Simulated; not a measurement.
Records of electronic-structure calculations.

### Bands by layer and vacuum level of monolayer T-CdI2, strain -3 %

The cell holds 3 atoms: 2 I and 1 Cd. Its edges and angles: a = 4.117 Å, b = 4.117 Å, c = 18.419 Å, α = 90.0°, β = 90.0°, γ = 120.0°. It derives from CdI2. How the cell was made: sheets cut from a layered crystal; 1 sheet; biaxial strain (%): -3.; then relaxed. Regions: L1, 1 atom (1 I); L2, 1 atom (1 Cd); L3, 1 atom (1 I). Vacuum lies along c.

| Quantity | Value |
| --- | --- |
| method | DFT, PBEsol, plane-wave PAW, scalar-relativistic; PAW set soft_1 |
| program | unnamed code |
| settings of one run | cutoff 420 eV, 6×6×1 k-mesh, Fermi-Dirac occupations, smearing width 0.02 eV, photon energies (21.2, 60, 1486.7, 5950) eV, gaussian fwhm 0.6 eV, lorentzian fwhm at zero 0.1 eV, lorentzian slope 0.03 eV per eV, sample temperature 77 K, light linear, emission gaussian fwhm 0.3 eV, DOS method Gaussian, spectral half width 0.2 eV, supercell matrix ([1, 0, 0], [0, 1, 0], [0, 0, 1]), paw, PAW set soft 1 |
| cost | 2 runs, 26 s in all on 4 threads of Intel Xeon at 2.50GHz (Skylake/Cascade Lake), shared host (the runs of this entry) |
| notes | The program’s warnings: xc potential rough in thin density. Spin–orbit coupling is left out, which matters for the heavy atoms here. The affinity uses the Kohn–Sham gap, which is too small, so the true affinity is lower and the true ionisation potential usually higher. |
| ionisation potential | 6.07 eV |
| electron affinity (Kohn–Sham) | 3.75 eV |

The valence top of monolayer T-CdI2, strain -3 % lies 6.07 eV below the vacuum and the lowest empty level 3.75 eV. The gap on the path is indirect, from Γ to M.

**The (100) face of wurtzite ZnO (16-atom slab): surface electronic structure**

The cell holds 16 atoms: 8 O and 8 Zn. Its edges and angles: a = 3.249 Å, b = 5.206 Å, c = 23.380 Å, α = 90.0°, β = 90.0°, γ = 90.0°. It derives from ZnO. How the cell was made: stoichiometric; both faces alike; atoms in the cell: 16.; then relaxed. Regions: L1, 2 atoms (1 Zn and 1 O); L2, 2 atoms (1 O and 1 Zn); L3, 2 atoms (1 O and 1 Zn); mid, 4 atoms (2 Zn and 2 O); rest, 6 atoms (3 Zn and 3 O). Vacuum lies along c.

| Item | Value |
| --- | --- |
| method | DFT, PBEsol, plane-wave PAW, scalar-relativistic; PAW set soft_1 |
| program | unnamed code |
| settings of one run | cutoff 420 eV, 8×6×1 k-mesh, Fermi-Dirac occupations, smearing width 0.02 eV, photon energies (21.2, 60, 1253.6, 1486.7, 8047.8) eV, gaussian fwhm 0.2 eV, lorentzian fwhm at zero 0.2 eV, lorentzian slope 0.05 eV per eV, sample temperature 20 K, light unpolarised, analyser angle 54.7 deg from the beam (unpolarised) or the polarisation (linear), emission gaussian fwhm 0.8 eV, emission angle 60 deg from the normal, DOS method Gaussian, spectral half width 0.08 eV, supercell matrix ([1, 0, 0], [0, 1, 0], [0, 0, 1]), primitive lattice ([3.249308, 0.0, 0.0], [0.0, 5.205709, 0.0], [0.0, 0.0, 23.379944]) Å, paw, PAW set soft 1 |
| cost | 2 runs, 3.6 min in all on 4 threads of Intel Xeon at 2.50GHz (Skylake/Cascade Lake), shared host (the runs of this entry) |
| notes | The program’s warnings: xc potential rough in thin density. The affinity uses the Kohn–Sham gap, which is too small, so the true affinity is lower and the true ionisation potential usually higher. |
| ionisation potential | 5.75 eV |
| electron affinity (Kohn–Sham) | 4.87 eV |
| Zn 3d centre of the filled part above −10 eV, from the plotted curve, middle | -4.60 eV |
| Zn 3d centre of the filled part above −10 eV, from the plotted curve, layer 3 | -4.87 eV |
| Zn 3d centre of the filled part above −10 eV, from the plotted curve, layer 1 | -5.30 eV |

The valence top of the (100) face of wurtzite ZnO (16-atom slab) lies 5.75 eV below the vacuum and the lowest empty level 4.87 eV. Only the strongest levels a point were stored, too few to count surface states.

[Hosts, paths, dates, database ids (printed as entryN), source tags and the programs' standing remarks are cut or masked in the printed files.]

[Maps of the electrostatic potential energy from the program leave out the sawtooth potential of an applied field or a dipole correction, so their vacuum need not be flat; work functions include it.]
